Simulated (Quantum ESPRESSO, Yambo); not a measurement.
NaCl (Fm-3m), treated twice.

The database entry behind the starting cell differs from later determinations by our own check (an axis about 0.4 % short against later determinations), so it need not match the best structure at ambient conditions.

```cif
data_structure
_symmetry_space_group_name_H-M 'P 1'
_symmetry_Int_Tables_number 1
_cell_length_a 3.9739
_cell_length_b 3.9739
_cell_length_c 3.9739
_cell_angle_alpha 60.000
_cell_angle_beta 60.000
_cell_angle_gamma 60.000
_cell_volume 44.38
loop_
_atom_site_label
_atom_site_type_symbol
_atom_site_fract_x
_atom_site_fract_y
_atom_site_fract_z
_atom_site_occupancy
Na1 Na 0.00000 0.00000 0.00000 1
Cl2 Cl 0.50000 0.50000 0.50000 1
```

The cell and positions come from the Crystallography Open Database and are kept as given unless a step says otherwise.

The first (Yambo, G0W0 on PBE, norm-conserving files, 4×4×4 mesh, 124 bands, screening to 142.9 eV, Godby-Needs plasmon pole) moved the gap on the mesh from 5.15 eV to 8.05 eV.

**Question.** What gap does the second give (Yambo, one-shot COHSEX on PBE, norm-conserving files, 4×4×4 mesh, 124 bands, screening to 142.9 eV, static)?

9.75 eV, that is +1.69 eV from the first. The static limit lacks the factor Z and usually overshoots.

In the one-shot COHSEX run levels were corrected at 1 k point alone, so a gap called «on the mesh» is the least over those, and an edge elsewhere would be missed.

The 4×4×4 mesh is coarse for this cell, which bears on the long-range parts of exchange and screening.

Measured cost of this study's runs, whether or not they are used above (PBE, NaCl, 2 atoms, cutoff 76 Ry), all on 8 MPI ranks of Intel Xeon Platinum 8488C (Sapphire Rapids), shared host:

| program | run | k-mesh | bands | wall time |
| --- | --- | --- | --- | --- |
| Quantum ESPRESSO's pw.x | SCF | 6×6×6 | – | 3.5 s |
| Quantum ESPRESSO's pw.x | states at fixed density | 4×4×4 | 293 | 14 s |

Each time is that of one step. Some steps read the files of earlier runs, which need not all be listed here.

[Paths, hosts, dates, memory and timing lines, banners, echoed tables and standing remarks are left out of the program output.]

[Logs are printed without paths, hosts, clocks, repeated set-up lines and the standing remarks that a program may print on its own settings, such as how far it seeks lower states.]

[Runs of the session that timed out or met a known fault of the program may be left out.]

[Hosts, paths, dates, database ids (printed as entryN), source tags and the programs' standing remarks are cut or masked in the printed files.]

[This study's Quantum ESPRESSO runs used version 7.5.]
